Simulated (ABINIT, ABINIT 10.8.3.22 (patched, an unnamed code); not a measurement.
# NaCl (Fm-3m): G0W0 on several meshes in ABINIT

Wanted: mesh dependence and cost of G0W0 for NaCl (Fm-3m).

Calculated with ABINIT 10.8.3.22 (patched build); PBE and many-body steps on it, plane waves.

The database entry behind the starting cell differs from later determinations by our own check (an axis about 0.4 % short against later determinations), so it need not match the best structure at ambient conditions.

## Step 1: The structure

It takes space group Fm-3m (No. 225, cubic). The conventional cell has a = 5.620 Å, b = 5.620 Å, c = 5.620 Å, α = 90.00°, β = 90.00°, γ = 90.00°. Nearest to Na lie 6 Cl at 2.81 Å. Nearest to Cl lie 6 Na at 2.81 Å. Farther neighbours and most contacts between anions are not listed.

The cell and positions come from the Crystallography Open Database and are kept as given unless a step says otherwise.

## Step 2: Empty states on the mesh, 4×4×4 mesh, 88 bands

This step: ABINIT 10.8.3.22 (patched build); DFT, PBE, plane waves, norm-conserving pseudopotentials.

The sums over transitions need many empty states on a uniform mesh; this step solves for them.

run.abi

```
acell 3*1.0 Angstrom
rprim 
  0.000000000000 2.810000000000 2.810000000000
  2.810000000000 0.000000000000 2.810000000000
  2.810000000000 2.810000000000 0.000000000000
ntypat 2
znucl 11 17
natom 2
typat 1 2
xred 
  0.000000000000 0.000000000000 0.000000000000
  0.500000000000 0.500000000000 0.500000000000
pp_dirpath "pseudos"
pseudos "Na.upf, Cl.upf"
ecut 38
ngkpt 4 4 4
nshiftk 1
shiftk 0 0 0
kptopt 1
chksymbreak 0
iscf -2
irdden 1
istwfk *1
nband 88
nbdbuf 8
tolwfr 1e-09
nstep 60
prtvol 0
indata_prefix "in"
outdata_prefix "out"
tmpdata_prefix "tmp"
```

Run with:

```sh
> abinit run.abi > log
```

Numbers of over 12 decimals in the logs are rounded to 6 here.

The log of the run:

```text
.Version 10.8.3.22 of ABINIT. v10.8.2 released Aug 2026.

 Symmetries : space group Fm -3 m (#225); Bravais cF (face-center cubic)
[... echo of the input left out ...]
== DATASET  1 ==================================================================
-   mpi_nproc: 1, omp_nthreads: -1 (-1 if OMP is not activated)

--- !DatasetInfo
iteration_state: {dtset: 1, }
dimensions: {natom: 2, nkpt: 8, mband: 88, nsppol: 1, nspinor: 1, nspden: 1, mpw: 3383, }
cutoff_energies: {ecut:  38.0, pawecutdg:  -1.0, }
[...]
2.80427    2.88683    2.90839    2.90839    2.90839    2.91871    2.91871    2.91871
   3.02479    3.02479    3.02479    3.04581    3.10904    3.10905    3.18257    3.18592
 prteigrs : prtvol=0 or 1, do not print more k-points.

== END DATASET(S) ==============================================================
================================================================================

 -outvars: echo values of variables after computation  --------
            nband          88
             nkpt           8
          spgroup         225
 [... the other variables as echoed above ...]

 Calculation completed.
```

The job ended after 52 s (1 MPI rank of Arm Neoverse V1, shared host; peak memory 0.1 GiB).

Numbers from this step:

```yaml
gap: 5.150 eV
k_of_the_valence_top: 0, 0, 0
k_of_the_conduction_bottom: 0, 0, 0
least_direct_gap: 5.150 eV
k_points_computed: 8
lowest_point_of_the_top_converged_band_above_the_valence_top: 76.1511 eV
```

On this mesh the gap is 5.150 eV.

The density comes from a self-consistent run that is not shown.

## Step 3: Screening, 4×4×4 mesh, 37 bands, screening to 114.3 eV

The RPA dielectric matrix is built and inverted for each q.

This step: RPA screening on PBE, plane waves, norm-conserving pseudopotentials.

run.abi: that of step 2 with these lines changed.

```diff
@@ -20,10 +20,11 @@
 chksymbreak 0
-iscf -2
-irdden 1
 istwfk *1
-nband 88
-nbdbuf 8
-tolwfr 1e-09
-nstep 60
-prtvol 0
+occopt 1
+irdwfk 1
+optdriver 3
+nband 37
+ecuteps 4.2
+inclvkb 2
+awtr 1
+symchi 1
 indata_prefix "in"
```

Run with:

```sh
> abinit run.abi > log
```

The log of the run:

```text
.Version 10.8.3.22 of ABINIT. v10.8.2 released Aug 2026.

 Symmetries : space group Fm -3 m (#225); Bravais cF (face-center cubic)
[... echo of the input left out ...]
== DATASET  1 ==================================================================
-   mpi_nproc: 1, omp_nthreads: -1 (-1 if OMP is not activated)

--- !DatasetInfo
iteration_state: {dtset: 1, }
dimensions: {natom: 2, nkpt: 8, mband: 37, nsppol: 1, nspinor: 1, nspden: 1, mpw: 3383, }
cutoff_energies: {ecut:  38.0, pawecutdg:  -1.0, }
electrons: {nelect:   1.60000000E+01, charge:   0.00000000E+00, occopt:   1.00000000E+00, tsmear:   1.00000000E-02, }

 SCREENING: Calculation of the susceptibility and dielectric matrices

 Based on a program developped by R.W. Godby, V. Olevano, G. Onida, and L. Reining.
 Incorporated in ABINIT by V. Olevano, G.-M. Rignanese, and M. Torrent.
.Using double precision arithmetic ; gwpc =  8

[... cell and pseudopotentials left out ...]
--------------------------------------------------------------------------------

 ==== K-mesh for the wavefunctions ====
 Number of points in the irreducible wedge :     8
[... list of points left out ...]
 Together with 48 symmetry operations and time-reversal symmetry
 yields    64 points in the full Brillouin Zone.

 ==== Q-mesh for the screening function ====
 Number of points in the irreducible wedge :     8
[... list of points left out ...]
 Together with 48 symmetry operations and time-reversal symmetry
 yields    64 points in the full Brillouin Zone.

 setmesh: FFT mesh size selected  =    27x   27x   27
          total number of points  =        19683

 vcoul_init : cutoff-mode = AUXILIARY_FUNCTION
 q-points for optical limit:   1
     1)      0.000010    0.000020    0.000030

- screening: taking advantage of time-reversal symmetry
- Maximum band index for partially occupied states nbvw = 8
- Remaining bands to be divided among processors   nbcw = 29
- Number of bands treated by each node ~29

 Number of electrons calculated from density =   16.0000; Expected =   16.0000
 average of density, n =  0.053429
 r_s =    1.6471
 omega_plasma =   22.2968 [eV]

 calculating chi0 at frequencies [eV] :
  1    0.000000E+00    0.000000E+00
  2    0.000000E+00    2.229681E+01

--------------------------------------------------------------------------------
  q-point number  1        q = ( 0.000000, 0.000000, 0.000000) [r.l.u.]
--------------------------------------------------------------------------------
[... chi0 elements left out ...]
 For q-point:  0.000010 0.000020 0.000030
  dielectric constant =   2.3604
  dielectric constant without local fields =   2.7744

  Average fulfillment of the sum rule on Im[epsilon] for q-point    1 :     35.73  [%]
[... wings left out ...]
  q-point number  2        q = ( 0.250000, 0.000000, 0.000000) [r.l.u.]
--------------------------------------------------------------------------------
[... chi0 elements left out ...]
  Average fulfillment of the sum rule on Im[epsilon] for q-point    2 :     49.23  [%]

 [... 6 further q-points ...]
```

Wall time 14 s (1 MPI rank); peak memory 0.19 GiB.

Numbers from this step:

```
ε∞ with local fields, on this mesh, along the program's q direction : 2.360
the same without local fields                                       : 2.774
plasma frequency                                                    : 22.30 eV
plane waves in the screening matrix                                 : 113
```

Local fields lower ε∞ by 15 %. On a Γ-centred mesh this coarse the value itself is usually too large, while a short band sum pulls it down.

## Step 4: 4×4×4

The self-energy is evaluated for the states that the input lists, and the levels follow from it, in one-shot runs by the linearised quasiparticle equation.

This step: G0W0 on PBE, plane waves, norm-conserving pseudopotentials.

run.abi: that of step 3 with these lines changed.

```diff
@@ -23,8 +23,15 @@
 irdwfk 1
-optdriver 3
+optdriver 4
 nband 37
+gwcalctyp 0
+ecutsigx 38
+symsigma 1
+nkptgw 1
+kptgw 
+  0.0000000000 0.0000000000 0.0000000000
+bdgw 
+  6 12
 ecuteps 4.2
-inclvkb 2
-awtr 1
-symchi 1
+irdscr 1
+ppmodel 1
 indata_prefix "in"
```

Run with:

```sh
> abinit run.abi > log
```

The log of the run:

```text
.Version 10.8.3.22 of ABINIT. v10.8.2 released Aug 2026.

 Symmetries : space group Fm -3 m (#225); Bravais cF (face-center cubic)
[... echo of the input left out ...]
== DATASET  1 ==================================================================
-   mpi_nproc: 1, omp_nthreads: -1 (-1 if OMP is not activated)

--- !DatasetInfo
iteration_state: {dtset: 1, }
dimensions: {natom: 2, nkpt: 8, mband: 37, nsppol: 1, nspinor: 1, nspden: 1, mpw: 3383, }
cutoff_energies: {ecut:  38.0, pawecutdg:  -1.0, }
electrons: {nelect:   1.60000000E+01, charge:   0.00000000E+00, occopt:   1.00000000E+00, tsmear:   1.00000000E-02, }

 SIGMA: Calculation of the GW corrections

 Based on a program developped by R.W. Godby, V. Olevano, G. Onida, and L. Reining.
 Incorporated in ABINIT by V. Olevano, G.-M. Rignanese, and M. Torrent.
.Using double precision arithmetic ; gwpc =  8

[... cell and pseudopotentials left out ...]
--------------------------------------------------------------------------------

 ==== K-mesh for the wavefunctions ====
 Number of points in the irreducible wedge :     8
[... list of points left out ...]
 Together with 48 symmetry operations and time-reversal symmetry
 yields    64 points in the full Brillouin Zone.

 ==== Q-mesh for screening function ====
 Number of points in the irreducible wedge :     8
[... list of points left out ...]
 Together with 48 symmetry operations and time-reversal symmetry
 yields    64 points in the full Brillouin Zone.

 vcoul_init : cutoff-mode = AUXILIARY_FUNCTION
 q-points for optical limit:   1
     1)      0.000010    0.000020    0.000030
 setmesh: FFT mesh size selected  =    45x   45x   45
          total number of points  =        91125

 Number of electrons calculated from density =   16.0000; Expected =   16.0000
 average of density, n =  0.053429
 r_s =    1.6471
 omega_plasma =   22.2968 [eV]

 === KS Band Gaps ===
  >>>> For spin  1
   Minimum direct gap =   5.1497 [eV], located at k-point      :   0.0000  0.0000  0.0000
   Fundamental gap    =   5.1497 [eV], Top of valence bands at :   0.0000  0.0000  0.0000
                                       Bottom of conduction at :   0.0000  0.0000  0.0000
 SIGMA fundamental parameters:
 PLASMON POLE MODEL  1
 number of plane-waves for SigmaX                 3383
 number of plane-waves for SigmaC and W            113
 number of plane-waves for wavefunctions          3383
 number of bands                                    37
 number of independent spin polarizations            1
 number of spinorial components                      1
 number of k-points in IBZ                           8
 number of q-points in IBZ                           8
 number of symmetry operations                      48
 number of k-points in BZ                           64
 number of q-points in BZ                           64
 number of frequencies for dSigma/dE                 9
 frequency step for dSigma/dE [eV]                0.25
 number of omega for Sigma on real axis              0
 max omega for Sigma on real axis  [eV]           0.00
 zcut for avoiding poles [eV]                     0.10

 EPSILON^-1 parameters (SCR file):
 dimension of the eps^-1 matrix on file            113
 dimension of the eps^-1 matrix used               113
 number of plane-waves for wavefunctions          3383
 number of bands                                    37
 number of q-points in IBZ                           8
 number of frequencies                               2
 number of real frequencies                          1
 number of imag frequencies                          1

 matrix elements of self-energy operator (all in [eV])

 Perturbative Calculation

--- !SelfEnergy_ee
iteration_state: {dtset: 1, }
kpoint     : [   0.000,    0.000,    0.000, ]
spin       : 1
KS_gap     :    5.150
QP_gap     :    7.917
Delta_QP_KS:    2.767
data: !SigmaeeData |
     Band     E0 <VxcDFT>   SigX SigC(E0)      Z dSigC/dE  Sig(E)    E-E0       E
        6  -0.539 -14.493 -18.927   2.387   0.816  -0.226 -16.163  -1.669  -2.208
        7  -0.539 -14.493 -18.927   2.387   0.816  -0.226 -16.163  -1.669  -2.208
        8  -0.539 -14.493 -18.927   2.387   0.816  -0.226 -16.163  -1.669  -2.208
        9   4.611  -8.178  -4.163  -2.748   0.867  -0.154  -7.080   1.098   5.709
       10  10.523  -8.376  -3.599  -2.834   0.860  -0.163  -6.706   1.671  12.194
       11  10.523  -8.376  -3.599  -2.834   0.860  -0.163  -6.706   1.671  12.194
       12  10.523  -8.376  -3.599  -2.834   0.860  -0.163  -6.706   1.671  12.194

== END DATASET(S) ==============================================================
================================================================================

 -outvars: echo values of variables after computation  --------
           etotal      0.0000000000E+00
            nband          37
             nkpt           8
          spgroup         225
 [... the other variables as echoed above ...]

 Calculation completed.
```

Run time: 4.3 s. Hardware: 1 MPI rank; peak memory 0.23 GiB.

Numbers from this step:

* G0W0 gap on the points computed: 7.917 eV
* starting gap on the mesh: 5.150 eV
* k of the valence top: 0, 0, 0
* k of the conduction bottom: 0, 0, 0
* Z at the valence top: 0.816
* Z at the conduction bottom: 0.867
* least direct G0W0 gap on the computed points: 7.917 eV

The gap on the mesh goes from 5.15 eV to 7.92 eV, a correction of +2.77 eV.

## Step 5: Empty states on the mesh, 2×2×2 mesh, 41 bands

This step: DFT, PBE, plane waves, norm-conserving pseudopotentials.

run.abi: that of step 4 with these lines changed.

```diff
@@ -15,3 +15,3 @@
 ecut 38
-ngkpt 4 4 4
+ngkpt 2 2 2
 nshiftk 1
@@ -20,18 +20,10 @@
 chksymbreak 0
+iscf -2
+irdden 1
 istwfk *1
-occopt 1
-irdwfk 1
-optdriver 4
-nband 37
-gwcalctyp 0
-ecutsigx 38
-symsigma 1
-nkptgw 1
-kptgw 
-  0.0000000000 0.0000000000 0.0000000000
-bdgw 
-  6 12
-ecuteps 4.2
-irdscr 1
-ppmodel 1
+nband 41
+nbdbuf 4
+tolwfr 1e-09
+nstep 60
+prtvol 0
 indata_prefix "in"
```

Run with:

```sh
> abinit run.abi > log
```

The log of the run:

```text
.Version 10.8.3.22 of ABINIT. v10.8.2 released Aug 2026.

 Symmetries : space group Fm -3 m (#225); Bravais cF (face-center cubic)
[... echo of the input left out ...]
== DATASET  1 ==================================================================
-   mpi_nproc: 1, omp_nthreads: -1 (-1 if OMP is not activated)

--- !DatasetInfo
iteration_state: {dtset: 1, }
dimensions: {natom: 2, nkpt: 3, mband: 41, nsppol: 1, nspinor: 1, nspden: 1, mpw: 3383, }
cutoff_energies: {ecut:  38.0, pawecutdg:  -1.0, }
[...]
0.99486    1.06047    1.06047    1.24826    1.24826    1.24826    1.32802    1.32802
   1.36139    1.45455    1.45455    1.45455    1.63934    1.63934    1.63934    1.71799
   1.71800
 prteigrs : prtvol=0 or 1, do not print more k-points.

== END DATASET(S) ==============================================================
================================================================================

 -outvars: echo values of variables after computation  --------
            nband          41
             nkpt           3
          spgroup         225
 [... the other variables as echoed above ...]

 Calculation completed.
```

It took 8.2 s on 1 MPI rank; peak memory 0.07 GiB.

This step gave:

```
gap                                                           : 5.150 eV
k of the valence top                                          : 0, 0, 0
k of the conduction bottom                                    : 0, 0, 0
least direct gap                                              : 5.150 eV
k points computed                                             : 3
lowest point of the top converged band, above the valence top : 39.41 eV
```

On this mesh the gap is 5.150 eV.

[end of part 1 of 2]

[Paths, hosts, dates, memory and timing lines, banners, echoed tables and standing remarks are left out of the program output.]

[Logs are printed without paths, hosts, clocks, repeated set-up lines and the standing remarks that a program may print on its own settings, such as how far it seeks lower states.]

[Runs of the session that timed out or met a known fault of the program may be left out.]

[Hosts, paths, dates, database ids (printed as entryN), source tags and the programs' standing remarks are cut or masked in the printed files.]

[G0W0 gaps are taken among the corrected bands and points alone; a level outside them can change the order at an edge.]

[Where the unnamed code stands beside ABINIT at settings called matched, ABINIT's density can come from a denser mesh and the files from another edition; pairs whose starting gaps differed by over 0.03 eV were left out, so agreement reads better than it is.]
